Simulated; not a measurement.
# Optical spectrum of CaH2S2 (model structure), level by level, part 2 of 2

How far do the settings move the optical read-outs of CaH2S2 (model structure)? The cell was made here by substitution or stacking, whether or not such a phase is known.

DFT, PBE, plane-wave PAW, default files, scalar-relativistic, independent-particle optical response without local fields.

So far. Step 4 (Biaxial strain, x -2.0 %, y -2.0 %): The static polarisability goes from 1.29 to 1.32 Å, the least direct gap goes from 3.83 to 3.78 eV, the onset goes from 3.85 to 3.84 eV and the strongest peak goes from 7.01 to 7.18 eV, at about the same cost. Step 5 (Functional PBEsol): The static polarisability goes from 1.29 to 1.33 Å, the least direct gap hardly moves (3.834 to 3.837 eV), the onset stays at 3.85 eV and the strongest peak stays at 7.01 eV, at about the same cost.

**7. Scissors of 0.5 eV (continued)**

The absorbance of the free sheet, E ∥ x has structure finer than the step of the table below, so its rows give means over 0.5 eV, whole bins alone (the curve runs from 0 to 15 eV). Peaks (eV: height): base run 5.75: 9.81, 7.00: 12.6, 7.55: 10.7, 8.30: 8.45, 9.45: 9.02, 10.25: 8.33, 13.20: 8.10; scissors of 0.5 eV 6.25: 10.6, 7.50: 13.4, 8.05: 11.4, 8.80: 8.91, 9.95: 9.45, 10.75: 8.70, 13.70: 8.38.

The runs together, line E ∥ x. Absorbance of the free sheet, E ∥ x against photon energy; means over each step:

| photon energy (eV) | base run (%) | scissors of 0.5 eV (%) |
| --- | --- | --- |
| 3.0 | 0 | 0 |
| 3.5 | 0.00533 | 0 |
| 4.0 | 0.676 | 0.00604 |
| 4.5 | 4.07 | 0.760 |
| 5.0 | 6.28 | 4.49 |
| 5.5 | 6.99 | 6.86 |
| 6.0 | 5.99 | 7.57 |
| 6.5 | 7.16 | 6.46 |
| 7.0 | 10.5 | 7.66 |
| 7.5 | 8.85 | 11.2 |
| 8.0 | 7.83 | 9.38 |
| 8.5 | 6.25 | 8.28 |
| 9.0 | 5.96 | 6.59 |
| 9.5 | 8.30 | 6.26 |
| 10.0 | 6.47 | 8.70 |
| 10.5 | 6.41 | 6.77 |
| 11.0 | 5.87 | 6.69 |
| 11.5 | 5.03 | 6.12 |
| 12.0 | 5.40 | 5.24 |
| 12.5 | 5.77 | 5.61 |
| 13.0 | 7.20 | 5.99 |
| 13.5 | 6.48 | 7.46 |
| 14.0 | 5.45 | 6.70 |
| 14.5 | 4.11 | 5.63 |

The static polarisability goes from 1.29 to 1.21 Å, the least direct gap goes from 3.83 to 4.33 eV, the onset goes from 3.85 to 4.34 eV and the strongest peak goes from 7.01 to 7.51 eV, at about the same cost.

**8. Settings drawn wide**

A setting or two is moved away from the usual value to see whether the spectrum cares.

File input.yaml:

```yaml
crystal:
  lattice:
    - [4.4185257886, -0.0148848016, 0.0]
    - [2.2470595394, 3.8045124692, 0.0]
    - [0.0, 0.0, 20.32]
  atoms:
    - { symbol: Ca, position: [0.2951739855, 0.3662493745, 0.5] }
    - { symbol: S, position: [-0.0370401479, 0.0340846297, 0.5645893354] }
    - { symbol: S, position: [0.6273387303, 0.6984635079, 0.4354106646] }
    - { symbol: H, position: [0.9612547189, 0.0327527468, 0.6309929838] }
    - { symbol: H, position: [0.6286706132, 0.7001686411, 0.3690070162] }
kpoints:
  mp_grid: { grid: [7, 7, 1] }
scf:
  occupations: { method: fixed }
hamiltonian:
  xc: pbe
  pseudopotentials: { kind: paw, source: jth }
output:
  optics:
    e_range: [0, 15]
    de: 0.05
    sigma: 0.1
    nscf_kmesh: { grid: [10, 10, 1] }
    bands: { spectra_wanted_up_to: 15 }
```

Run with:

```
dft run input.yaml --threads 4 --pin off --max-ram 8192MiB --backend cpu --events-out ev --progress --plain --runs-dir out
```

Numbers of over 12 decimals in the logs are rounded to 6 here.

The log of the run:

```text
[...]
Crystal: 5 atoms, lattice volume = 342.266 Å³
Basis set: ecut = 870 eV, 19941 PW (Γ)
Bands: 17, of which v1, the nominal top of the filled ones, is band 12 counted from 1 (11 counted from 0)
[...]
k-points: 16 of 49 (time reversal used)
[...]
SCF 1 converged in 12 iterations: F = -3656.787584 eV  dr2 = 1.06e-12
[...]
SCF converged after 12 iterations
Free energy (F): -3656.787584 eV
[...]
Fermi energy:    -3.044218 eV
[...]
(head of the table of spectra)
# eps_inf(xx yy zz) = 1.797674 1.797083 1.763423
# eps_inf_bands = all
# eps_inf_summed_bands(xx yy zz) = 1.792286 1.791688 1.760137
# eps_inf_completed(xx yy zz) = 1.797674 1.797083 1.763423
# k_sum = mesh_cells
# eps2_relative_error = 0.0012
# eps_inf_relative_error = 0.0042
# f_sum_n_eff(xx yy zz) = 18.253070 18.251080 18.833393 of n_electrons = 24.000000
# f_sum_n_eff_momentum_only(xx yy zz) = 24.183939 24.181400 25.644770
# n_bands = 76
# n_bands_set_by = photon_energy
# valid_up_to_ev = 18.682048
# evaluated_top_ev = 61.650000
# all_electron_strengths = true
# band_completion = completed
# lanczos_steps = 9
# wanted_up_to_ev = 15.000000
# change_inside_cells = 0.0003 (estimated)
```

It took 88 s on 4 threads of Intel Xeon Platinum 8375C at 2.90GHz (Ice Lake), shared host; peak memory 2.6 GiB; 5.7 min of CPU time.

Numbers from this step:

```
static polarisability along x                         : 1.290 Å
onset (0.5 % absorbance, or the direct gap if higher) : 3.850 eV
strongest absorbance peak                             : 7.011 eV
peak absorbance                                       : 12.64 %
least direct gap on the mesh                          : 3.830 eV
bands summed                                          : 76
spectra valid up to                                   : 18.68 eV
program's estimate of the k-sum error in Im epsilon   : 0.12 %
electrons in the f-sum                                : 18.25
```

The absorbance of the free sheet, E ∥ x has structure finer than the step of the table below, so its rows give means over 0.5 eV, whole bins alone (the curve runs from 0 to 15 eV). Peaks (eV: height): base run 5.75: 9.81, 7.00: 12.6, 7.55: 10.7, 8.30: 8.45, 9.45: 9.02, 10.25: 8.33, 13.20: 8.10; settings drawn wide 5.75: 9.79, 7.00: 12.6, 7.55: 10.6, 8.30: 8.42, 9.45: 8.97, 10.25: 8.28, 13.15: 8.09.

The runs together, line E ∥ x. Table of absorbance of the free sheet, E ∥ x by photon energy; means over each step:

| photon energy (eV) | base run (%) | settings drawn wide (%) |
| --- | --- | --- |
| 3.0 | 0 | 0 |
| 3.5 | 0.00533 | 0.00604 |
| 4.0 | 0.676 | 0.681 |
| 4.5 | 4.07 | 4.06 |
| 5.0 | 6.28 | 6.27 |
| 5.5 | 6.99 | 7.01 |
| 6.0 | 5.99 | 5.97 |
| 6.5 | 7.16 | 7.09 |
| 7.0 | 10.5 | 10.6 |
| 7.5 | 8.85 | 8.83 |
| 8.0 | 7.83 | 7.83 |
| 8.5 | 6.25 | 6.20 |
| 9.0 | 5.96 | 5.91 |
| 9.5 | 8.30 | 8.28 |
| 10.0 | 6.47 | 6.44 |
| 10.5 | 6.41 | 6.39 |
| 11.0 | 5.87 | 5.85 |
| 11.5 | 5.03 | 5.00 |
| 12.0 | 5.40 | 5.40 |
| 12.5 | 5.77 | 5.78 |
| 13.0 | 7.20 | 7.26 |
| 13.5 | 6.48 | 6.46 |
| 14.0 | 5.45 | 5.47 |
| 14.5 | 4.11 | 4.12 |

The static polarisability stays at 1.29 Å, the least direct gap stays at 3.83 eV, the onset stays at 3.85 eV and the strongest peak stays at 7.01 eV, at 3.0 times the base run's time.

**9. Cost and result**

Missteps, static runs and runs along another axis are left out of this table.

Times are for 4 threads of Intel Xeon Platinum 8375C at 2.90GHz (Ice Lake), shared host. The series side by side:

| no. | run | static polarisability along x (Å) | least direct gap on the mesh (eV) | onset (0.5 % absorbance, or the direct gap if higher) (eV) | strongest absorbance peak (eV) | time | memory (GiB) |
| --- | --- | --- | --- | --- | --- | --- | --- |
| 1 | spectrum | 1.292 | 3.834 | 3.854 | 7.011 | 29 s | 1.6 |
| 2 | biaxial strain, x -2.0 %, y -2.0 % | 1.323 | 3.784 | 3.841 | 7.184 | 28 s | 1.6 |
| 3 | functional PBEsol | 1.331 | 3.837 | 3.847 | 7.010 | 29 s | 1.6 |
| 4 | scissors of 0.5 eV | 1.207 | 4.334 | 4.343 | 7.511 | 29 s | 1.6 |
| 5 | settings drawn wide | 1.290 | 3.830 | 3.850 | 7.011 | 88 s | 2.6 |

**10. What came out**

| Item | Value |
| --- | --- |
| static polarisability along x | 1.29 Å |
| onset (0.5 % absorbance, or the direct gap if higher) | 3.85 eV |
| strongest absorbance peak | 7.01 eV |
| peak absorbance | 12.6 % |

What this shows: The static polarisability, missteps apart, moves most in “scissors of 0.5 eV” (-7 %), “functional PBEsol” (+3 %) and “biaxial strain, x -2.0 %, y -2.0 %” (+2 %). It changes by under 1 % in “settings drawn wide”. In the base run the highest peak of the absorbance is 12.6 % of normally incident light, at 7.01 eV (E ∥ x, up to 15 eV). Across the runs of step 9 the static polarisability along x runs from 1.21 Å (scissors of 0.5 eV) to 1.33 Å (functional PBEsol), while the wall time spans a factor of 3.2. Excitons and phonon-assisted transitions are missing, and so are local fields; PBE gaps are as a rule too small, which pulls the onset down and the polarisability up. In the base run ε includes the program's bounded estimate of what the bands above those summed add. In the base run the cell is 20.3 Å high, and the in-plane polarisability is (ε − 1) times that height over 4π; a run in another cell uses its own height.

[Logs are printed without paths, hosts, clocks, repeated set-up lines and the standing remarks that a program may print on its own settings, such as how far it seeks lower states.]

[Hosts, paths, dates, database ids (printed as entryN), source tags and the programs' standing remarks are cut or masked in the printed files.]
